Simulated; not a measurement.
**HfO2: monoclinic against tetragonal under pressure**

Which form of HfO2 has the lower enthalpy, and does pressure change the order? Both are relaxed at the same set pressures.

Calculated with an electronic-structure code, PBEsol, PAW files of the set soft_1, cutoff 600 eV, Fermi–Dirac smearing 0.02 eV, k-mesh 6×6×6, no spin polarisation, no spin-orbit coupling.

The runs at 30 GPa are left out: their cell edges leave the smooth trend of the others, as when the structure changes.

The tetragonal cell takes smearing 0.02 eV and a 8×8×6 mesh.

Near zero pressure the monoclinic cell (P2_1/c, 12 atoms) is a = 5.0966 Å, b = 5.1774 Å, c = 5.2711 Å, α = 90.00°, β = 99.62°, γ = 90.00°; the tetragonal cell (P4_2/nmc, 6 atoms) is a = 3.5674 Å, b = 3.5674 Å, c = 5.1662 Å, α = 90.00°, β = 90.00°, γ = 90.00°.

```csv
P (GPa),"V, monoclinic (Å³)","V, tetragonal (Å³)",ΔE (meV),ΔH = ΔE + PΔV (meV)
−4,35.005,33.600,137.0,172.1
0,34.283,32.873,136.7,136.7
10,32.304,31.427,117.6,62.9
15,31.398,30.832,93.4,40.4
20,30.565,30.299,60.7,27.4
```

Values are for a formula unit, differences are tetragonal less monoclinic, and 1 GPa Å³ = 6.2415 meV. **Question.** Give ΔH at 5 GPa, a row left out above, and the pressure at which the two forms cross, if they do.

Least squares with ΔH = h0 + h1 P + h2 P² gives h0 = 134.9 meV, h1 = −8.87 meV/GPa and h2 = 0.173 meV/GPa². Since dH/dP = V, the slope should equal ΔV: −1.410 Å³ × 6.2415 = −8.80 meV/GPa at 0 GPa. At 5 GPa the fit gives 94.9 meV. The run itself gives 95.4 meV, so the estimate misses by 0.5 meV; the fitted rows themselves lie up to 1.8 meV off the law.

ΔH keeps its sign from -4 to 20 GPa, so the monoclinic form stays lower over the range; the tetragonal form is denser and gains with pressure. This compares two forms alone, at zero temperature, without vibrations or barriers; other forms may lie lower.

Wall times in the study that this comes from, which may hold more runs than are used here (PBEsol, HfO2, cutoff 600 eV), all on 4 threads of Arm Neoverse V1, shared host:

| run | atoms | k-mesh | runs | wall time |
| --- | --- | --- | --- | --- |
| cell relaxation and bands | 12 | 6×6×6 | 6 | 2 to 6.3 min each |
| cell relaxation | 12 | 6×6×6 | 1 | 3.6 min |
| cell relaxation | 6 | 8×8×6 | 1 | 30 s |
| cell relaxation and bands | 6 | 8×8×6 | 6 | 19 to 54 s each |

[Logs are printed without paths, hosts, clocks, repeated set-up lines and the standing remarks that a program may print on its own settings, such as how far it seeks lower states.]
